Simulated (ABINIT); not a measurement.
# Rb (Im-3m): phonons and their coupling to the electrons, part 5 of 5

Aim: phonons of metallic Rb (Im-3m) and how strongly they couple to the electrons.

ABINIT 10.8.3; DFT PBEsol, scalar-relativistic, plane waves, PseudoDojo norm-conserving pseudopotentials.

So far, electron-phonon coupling constant: step 10 (electron-phonon sums) 0.192. Also logarithmic mean frequency weighted by the coupling (K): step 10 31.6. The relaxed cell has a = 5.575 Å (conventional setting).

The database entry behind the starting cell lists a temperature near 78 K, so it need not match the best structure at ambient conditions.

### 11. Electron-phonon sums

The same sum with Gaussians of 0.14 eV shows how far λ hangs on the way of summing.

The input, eph.abi:

```
# electron-phonon driver
optdriver 7
eph_task 1
getwfk_filepath "nscfo_WFK"
getddb_filepath "all_DDB"
getdvdb_filepath "all_DVDB"
ddb_ngqpt 4 4 4
eph_intmeth 1
eph_fsmear 0.005
eph_fsewin 0.15
symdynmat 0
dipdip 0
dipquad 0
quadquad 0
ph_ngqpt 12 12 12
ph_nqshift 1
ph_qshift 0.0 0.0 0.0
ph_intmeth 1
ph_smear 3.0 meV
ph_ndivsm 8
ph_nqpath 6
ph_qpath 
    0.0 0.0 0.0
    0.5 -0.5 0.5
    0.0 0.0 0.5
    0.0 0.0 0.0
    0.25 0.25 0.25
    0.5 -0.5 0.5
prtphdos 0

# basis, mesh and filling
ecut 19.0
ngkpt 16 16 16
nshiftk 1
shiftk 0.0 0.0 0.0
istwfk *1
occopt 7
tsmear 0.01
nband 10
nstep 100
diemac 1000000.0
prtebands 0
prtgsr 0

# cell and atoms
acell 9.123179014 9.123179014 9.123179014
rprim 
    -0.5773502692 0.5773502692 0.5773502692
    0.5773502692 -0.5773502692 0.5773502692
    0.5773502692 0.5773502692 -0.5773502692
ntypat 1
znucl 37
natom 1
typat 1
xred 
    0.0 0.0 0.0
pp_dirpath "./pseudo"
pseudos "Rb.upf"
```

On the command line:

```sh
OMP_NUM_THREADS=1 mpirun -n 4 abinit eph.abi > eph.log
```

eph.abo, the main output file:

```text
[banners, grids, parts of the stress and lines that vanish by symmetry left out]
- input  file    -> eph.abi
- output file    -> eph.abo
- root for input  files -> ephi
- root for output files -> epho

 Symmetries : space group Im -3 m (#229); Bravais cI (body-center cubic)
================================================================================
 Values of the parameters that define the memory need of the present run
     intxc =       0    ionmov =       0      iscf =       7    lmnmax =       6
     lnmax =       6     mgfft =      36  mpssoang =       3    mqgrid =    3001
     natom =       1  nloc_mem =       1    nspden =       1   nspinor =       1
    nsppol =       1      nsym =      48    n1xccc =    2501    ntypat =       1
    occopt =       7   xclevel =       2
-    mband =          10        mffmem =           1         mkmem =          37
       mpw =        2344          nfft =       46656          nkpt =         145
================================================================================
================================================================================

--------------------------------------------------------------------------------
------------- Echo of variables that govern the present computation ------------
--------------------------------------------------------------------------------
-
- outvars: echo of selected default values
-   iomode0 =  0 , fftalg0 =312 , wfoptalg0 =  0
-
- outvars: echo of global parameters not present in the input file
-  max_nthreads =    1
-
 -outvars: echo values of preprocessed input variables --------
            acell      9.1231790140E+00  9.1231790140E+00  9.1231790140E+00 Bohr
              amu      8.54678000E+01
        ddb_ngqpt        4    4    4
           dipdip           0
          dipquad           0
             ecut      1.90000000E+01 Hartree
       eph_fsewin      1.50000000E-01 Hartree
       eph_fsmear      5.00000000E-03 Hartree
      eph_intmeth           1
-          fftalg         312
           istwfk        1    0    0    0    0    0    0    0    1    0
                         0    0    0    0    0    0    0    0    0    0
                         0    0    0    0    0    0    0    0    0    0
                         0    0    0    0    0    0    0    0    0    0
                         0    0    0    0    0    0    0    0    0    0
                       outvar_i_n : Printing only first  50 k-points.
              ixc     -116133
              kpt      0.00000000E+00  0.00000000E+00  0.00000000E+00
                       6.25000000E-02  0.00000000E+00  0.00000000E+00
                       1.25000000E-01  0.00000000E+00  0.00000000E+00
                       1.87500000E-01  0.00000000E+00  0.00000000E+00
                       [...]
                       outvar_i_n : Printing only first  50 k-points.
         kptrlatt       16    0    0      0   16    0      0    0   16
          kptrlen      1.45970864E+02
P           mkmem          37
            natom           1
            nband          10
            ngfft          36      36      36
             nkpt         145
            nstep         100
             nsym          48
           ntypat           1
              occ      2.000000  2.000000  2.000000  2.000000  1.000000  0.000000
                       0.000000  0.000000  0.000000  0.000000
                       2.000000  2.000000  2.000000  2.000000  1.000000  0.000000
                       0.000000  0.000000  0.000000  0.000000
                       [...]
                       prtocc : prtvol=0, do not print more k-points.
           occopt           7
        optdriver           7
       ph_intmeth        1
        ph_ndivsm           8
         ph_ngqpt       12   12   12
        ph_nqpath           6
         ph_smear      1.10247967E-04 Hartree
        prtebands           0
           prtgsr           0
         prtphdos           0
         quadquad           0
            rprim     -5.7735026920E-01  5.7735026920E-01  5.7735026920E-01
                       5.7735026920E-01 -5.7735026920E-01  5.7735026920E-01
                       5.7735026920E-01  5.7735026920E-01 -5.7735026920E-01
          spgroup         229
        symdynmat        0
           symrel      1  0  0   0  1  0   0  0  1      -1  0  0   0 -1  0   0  0 -1
                      -1 -1 -1   0  0  1   0  1  0       1  1  1   0  0 -1   0 -1  0
                       0  1  0   1  0  0  -1 -1 -1       0 -1  0  -1  0  0   1  1  1
                       0  0  1  -1 -1 -1   1  0  0       0  0 -1   1  1  1  -1  0  0
                       [...]
            typat      1
              wtk        0.00024    0.00293    0.00293    0.00293    0.00293    0.00293
                         0.00293    0.00293    0.00146    0.00586    0.01172    0.01172
                         0.01172    0.01172    0.01172    0.01172    0.00586    0.01172
                         0.01172    0.01172    0.01172    0.00586    0.00586    0.01172
                       [...]
                       outvars : Printing only first  50 k-points.
            znucl       37.00000

================================================================================

 chkinp: Checking input parameters for consistency.

================================================================================
== DATASET  1 ==================================================================
-   mpi_nproc: 4, omp_nthreads: 1 (-1 if OMP is not activated)

--- !DatasetInfo
iteration_state: {dtset: 1, }
dimensions: {natom: 1, nkpt: 145, mband: 10, nsppol: 1, nspinor: 1, nspden: 1, mpw: 2344, }
cutoff_energies: {ecut:  19.0, pawecutdg:  -1.0, }
electrons: {nelect:   9.00000000E+00, charge:   0.00000000E+00, occopt:   7.00000000E+00, tsmear:   1.00000000E-02, }
meta: {optdriver: 7, eph_task: 1, }
...

 mkfilename: getwfk from: nscfo_WFK

 mkfilename: getddb from: all_DDB

 mkfilename: getdvdb from: all_DVDB

- Reading GS states from WFK file: nscfo_WFK
- Reading DDB from file: all_DDB
- Reading DVDB from file: all_DVDB

  ==== Info on the Cryst% object ====
 Real(R)+Recip(G) space primitive vectors, cartesian coordinates (Bohr,Bohr^-1):
 R(1)= -5.2672699  5.2672699  5.2672699  G(1)=  0.0000000  0.0949258  0.0949258
 R(2)=  5.2672699 -5.2672699  5.2672699  G(2)=  0.0949258  0.0000000  0.0949258
 R(3)=  5.2672699  5.2672699 -5.2672699  G(3)=  0.0949258  0.0949258  0.0000000
 Unit cell volume ucvol=  5.8454332E+02 bohr^3
 Angles (23,13,12)=  1.09471221E+02  1.09471221E+02  1.09471221E+02 degrees
 Time-reversal symmetry is present
 Reduced atomic positions [iatom, xred, symbol]:
    1)    0.0000000  0.0000000  0.0000000  Rb

 DDB file with 8 blocks has been read.
- Cannot find dielectric tensor and Born effective charges in DDB file: all_DDB
 Values initialized with zeros.
- Cannot find quadrupole tensor in DDB file: all_DDB
 Values initialized with zeros.
       Homogeneous q point set in the B.Z.
 Grid q points  :       64
  1)   0.00000000E+00  0.00000000E+00  0.00000000E+00
  2)   2.50000000E-01  0.00000000E+00  0.00000000E+00
  3)   5.00000000E-01  0.00000000E+00  0.00000000E+00
  4)  -2.50000000E-01  0.00000000E+00  0.00000000E+00
  5)   0.00000000E+00  2.50000000E-01  0.00000000E+00
  6)   2.50000000E-01  2.50000000E-01  0.00000000E+00
  7)   5.00000000E-01  2.50000000E-01  0.00000000E+00
  8)  -2.50000000E-01  2.50000000E-01  0.00000000E+00
  9)   0.00000000E+00  5.00000000E-01  0.00000000E+00
 10)   2.50000000E-01  5.00000000E-01  0.00000000E+00
 11)   5.00000000E-01  5.00000000E-01  0.00000000E+00
 12)  -2.50000000E-01  5.00000000E-01  0.00000000E+00
 13)   0.00000000E+00 -2.50000000E-01  0.00000000E+00
 14)   2.50000000E-01 -2.50000000E-01  0.00000000E+00
[...]
58)   2.50000000E-01  5.00000000E-01 -2.50000000E-01
 59)   5.00000000E-01  5.00000000E-01 -2.50000000E-01
 60)  -2.50000000E-01  5.00000000E-01 -2.50000000E-01
 61)   0.00000000E+00 -2.50000000E-01 -2.50000000E-01
 62)   2.50000000E-01 -2.50000000E-01 -2.50000000E-01
 63)   5.00000000E-01 -2.50000000E-01 -2.50000000E-01
 64)  -2.50000000E-01 -2.50000000E-01 -2.50000000E-01

 The interatomic forces have been obtained

--- Pseudopotential description ------------------------------------------------
- pspini: atom type   1  psp file is ./pseudo/Rb.upf

   3.10356095E+02                                ecore*ucvol(ha*bohr**3)
--------------------------------------------------------------------------------

 Linear tetrahedron method.
 Mesh step:  10.0 (meV) with npts: 3848
 From emin: -31.2 to emax:   7.3 (eV)
 Number of k-points in the IBZ: 145
 Fermi level:   5.26995991E-01 (eV)
 Total electron DOS at Fermi level in states/eV:   9.07720948E-01
 Total number of electrons at eF:    9.0

- Writing electron DOS to file: epho_EDOS

 ==== Fermi surface info ====
 FS integration done with gaussian method and broadening:  0.1 (meV)
 Total number of k-points in the full mesh: 4096
 For spin: 1
    Number of BZ k-points close to the Fermi surface: 4096 [100.0 %]
    Maximum number of bands crossing the Fermi level: 5
    min band: 5
    Max band: 9

 q-point =    0.000000E+00    0.000000E+00    0.000000E+00
 Mode number    Frequency (Ha)  Linewidth (Ha)  Lambda(q,n)
    1        0.000000E+00    0.000000E+00    0.000000E+00
    2        0.000000E+00    0.000000E+00    0.000000E+00
    3        0.000000E+00    0.000000E+00    0.000000E+00

 q-point =    2.500000E-01    0.000000E+00    0.000000E+00
 Mode number    Frequency (Ha)  Linewidth (Ha)  Lambda(q,n)
    1        3.133946E-05    1.312122E-08    1.721623E-01
    2        9.911337E-05    2.142580E-08    2.810734E-02
    3        1.555405E-04    2.561354E-07    1.364362E-01

 q-point =    5.000000E-01    0.000000E+00    0.000000E+00
 Mode number    Frequency (Ha)  Linewidth (Ha)  Lambda(q,n)
    1        4.313167E-05    3.896888E-08    2.699433E-01
    2        1.408707E-04    4.883150E-08    3.171070E-02
    3        2.242712E-04    3.205723E-07    8.213463E-02

 q-point =    2.500000E-01    2.500000E-01    0.000000E+00
 Mode number    Frequency (Ha)  Linewidth (Ha)  Lambda(q,n)
    1        8.512141E-05    3.962673E-08    7.047868E-02
    2        1.565911E-04    5.430775E-08    2.854135E-02
    3        2.050385E-04    1.944655E-07    5.960994E-02

 q-point =    2.500000E-01    2.500000E-01    2.500000E-01
 Mode number    Frequency (Ha)  Linewidth (Ha)  Lambda(q,n)
[...]
q-point =   -2.500000E-01    2.500000E-01    2.500000E-01
 Mode number    Frequency (Ha)  Linewidth (Ha)  Lambda(q,n)
[...]
3        1.566273E-04    2.169624E-07    1.139717E-01

 q-point =    5.000000E-01    5.000000E-01    2.500000E-01
 Mode number    Frequency (Ha)  Linewidth (Ha)  Lambda(q,n)
    1        1.445479E-04    4.455256E-08    2.747870E-02
    2        1.780360E-04    3.655373E-08    1.486153E-02
    3        2.158502E-04    1.551603E-07    4.291632E-02

 q-point =    5.000000E-01    5.000000E-01    5.000000E-01
 Mode number    Frequency (Ha)  Linewidth (Ha)  Lambda(q,n)
    1        2.092336E-04    5.888979E-08    1.733502E-02
    2        2.092336E-04    5.888979E-08    1.733502E-02
    3        2.092336E-04    5.888950E-08    1.733494E-02

 lambda=   0.1954

== END DATASET(S) ==============================================================
================================================================================

 -outvars: echo values of variables after computation
            acell      9.1231790140E+00  9.1231790140E+00  9.1231790140E+00 Bohr
           etotal      0.0000000000E+00
            fcart      0.0000000000E+00  0.0000000000E+00  0.0000000000E+00
           strten      0.0000000000E+00  0.0000000000E+00  0.0000000000E+00
================================================================================
```

Elapsed: 60 s, on 4 MPI ranks of AMD EPYC 9R45, shared host.

This step gave:

```
electron-phonon coupling constant                   : 0.1954
logarithmic mean frequency weighted by the coupling : 30.9 K
```

Couplings of single modes at the solved wavevectors; frequencies and widths converted from Hartree. Mode couplings:

```csv
q (fractions),mode,frequency (cm⁻¹),lambda,linewidth (GHz)
0.25 0 0,1,6.9,0.1722,0.09
0.25 0 0,2,21.8,0.0281,0.14
0.25 0 0,3,34.1,0.1364,1.69
0.5 0 0,1,9.5,0.2699,0.26
0.5 0 0,2,30.9,0.0317,0.32
0.5 0 0,3,49.2,0.0821,2.11
0.25 0.25 0,1,18.7,0.0705,0.26
0.25 0.25 0,2,34.4,0.0285,0.36
0.25 0.25 0,3,45,0.0596,1.28
0.25 0.25 0.25,1,36.8,0.0498,0.71
0.25 0.25 0.25,2,36.8,0.0498,0.71
0.25 0.25 0.25,3,36.8,0.0498,0.71
-0.25 0.25 0.25,1,31.5,0.0245,0.26
-0.25 0.25 0.25,2,31.5,0.0245,0.26
-0.25 0.25 0.25,3,34.4,0.114,1.43
0.5 0.5 0.25,1,31.7,0.0275,0.29
0.5 0.5 0.25,2,39.1,0.0149,0.24
0.5 0.5 0.25,3,47.4,0.0429,1.02
0.5 0.5 0.5,1,45.9,0.0173,0.39
0.5 0.5 0.5,2,45.9,0.0173,0.39
0.5 0.5 0.5,3,45.9,0.0173,0.39
```

ω_log is not in the output file: it is worked out here from the mode couplings with the weights of the stars. The run also writes an interpolated α²F; it is smeared by 3 meV, which distorts soft spectra, and is not used here.

λ sums to 0.20 on the q mesh, where the acoustic modes at Γ count as zero, against 0.19 by tetrahedra; the strongest single coupling, 0.27, is that of mode 1 at q = (0.5 0 0).

### 12. Electron-phonon sums

The same sum with Gaussians of 0.27 eV shows how far λ hangs on the way of summing.

eph.abi, as its differences from that of step 11:

```diff
@@ -8,3 +8,3 @@
 eph_intmeth 1
-eph_fsmear 0.005
+eph_fsmear 0.01
 eph_fsewin 0.15
```

eph.abo, the main output file:

```text
[banners, grids, parts of the stress and lines that vanish by symmetry left out]
- input  file    -> eph.abi
- output file    -> eph.abo
- root for input  files -> ephi
[...]
Symmetries : space group Im -3 m (#229); Bravais cI (body-center cubic)
[...]
mpw =        2344          nfft =       46656          nkpt =         145
[...]
== DATASET  1 ==================================================================
[...]
cutoff_energies: {ecut:  19.0, pawecutdg:  -1.0, }
[...]
Total number of k-points in the full mesh: 4096
[...]
lambda=   0.1851
[...]
fcart      0.0000000000E+00  0.0000000000E+00  0.0000000000E+00
           strten      0.0000000000E+00  0.0000000000E+00  0.0000000000E+00
================================================================================

[key lines of the parts left out:]
Fermi level:   5.26995991E-01 (eV)
```

Wall time 57 s (4 MPI ranks).

Read from the output:

```yaml
electron_phonon_coupling_constant: 0.1851
logarithmic_mean_frequency_weighted_by_the_coupling: 30.1 K
```

Couplings of single modes at the solved wavevectors; frequencies and widths converted from Hartree. Mode couplings:

```csv
q (fractions),mode,frequency (cm⁻¹),lambda,linewidth (GHz)
0.25 0 0,1,6.9,0.2083,0.1
0.25 0 0,2,21.8,0.0318,0.16
0.25 0 0,3,34.1,0.1181,1.46
0.5 0 0,1,9.5,0.2075,0.2
0.5 0 0,2,30.9,0.0222,0.23
0.5 0 0,3,49.2,0.0715,1.84
0.25 0.25 0,1,18.7,0.0539,0.2
0.25 0.25 0,2,34.4,0.0278,0.35
0.25 0.25 0,3,45,0.0627,1.35
0.25 0.25 0.25,1,36.8,0.0455,0.65
0.25 0.25 0.25,2,36.8,0.0455,0.65
0.25 0.25 0.25,3,36.8,0.0455,0.65
-0.25 0.25 0.25,1,31.5,0.024,0.25
-0.25 0.25 0.25,2,31.5,0.024,0.25
-0.25 0.25 0.25,3,34.4,0.1068,1.34
0.5 0.5 0.25,1,31.7,0.0284,0.3
0.5 0.5 0.25,2,39.1,0.0169,0.27
0.5 0.5 0.25,3,47.4,0.0406,0.96
0.5 0.5 0.5,1,45.9,0.0148,0.33
0.5 0.5 0.5,2,45.9,0.0148,0.33
0.5 0.5 0.5,3,45.9,0.0148,0.33
```

ω_log is not in the output file: it is worked out here from the mode couplings with the weights of the stars. The run also writes an interpolated α²F; it is smeared by 3 meV, which distorts soft spectra, and is not used here.

λ sums to 0.19 on the q mesh, where the acoustic modes at Γ count as zero, against 0.19 by tetrahedra; the strongest single coupling, 0.21, is that of mode 1 at q = (0.25 0 0).

### 13. The ways of summing compared

On a dense enough mesh, tetrahedra and narrow Gaussians give the same coupling.

λ by way of summing:

```csv
Fermi-surface sums,lambda (q mesh),ω_log (K),CPU time (s)
tetrahedra,0.192,31.6,117.7
Gaussian 0.005 Ha,0.1954,30.9,239.7
Gaussian 0.01 Ha,0.1851,30.1,227
```

An estimate of Tc was made after this but is left out, as negligible.

On the q mesh λ spans 0.19 to 0.20, so the totals agree within 6 %; the q mesh is not tested by this.

### 14. Outcome

```json
{
  "space group after relaxation": "Im-3m",
  "volume per atom": "86.6 Å³",
  "q mesh": "4×4×4",
  "lowest mode on the q mesh (acoustic ones at the zone centre apart)": "6.84 cm⁻¹",
  "zero-point energy per atom": "5.88 meV",
  "heat capacity at 300 K": "24.9 J/(mol atoms K)",
  "vibrational entropy at 300 K": "74.1 J/(mol atoms K)",
  "electron-phonon coupling constant": "0.192",
  "logarithmic mean frequency weighted by the coupling": "31.6 K",
  "density of states at the Fermi level": "0.908 states/eV/cell",
  "imaginary modes on the q mesh": "none"
}
```

The electron-phonon coupling of Rb (Im-3m) is weak, λ = 0.19 with ω_log = 32 K; the meshes were not tested. Rb (Im-3m) is dynamically stable on the 4×4×4 mesh; its spectrum reaches 49 cm⁻¹. These are harmonic frequencies at zero temperature: anharmonic shifts and linewidths and thermal expansion are left out. In a metal the frequencies hang on the k mesh and the smearing, most of all near Kohn anomalies.

[Host names and launcher messages were left out of these logs when they were recorded.]

[Logs are printed without paths, hosts, clocks, repeated set-up lines and the standing remarks that a program may print on its own settings, such as how far it seeks lower states.]

[Hosts, paths, dates, database ids (printed as entryN), source tags and the programs' standing remarks are cut or masked in the printed files.]
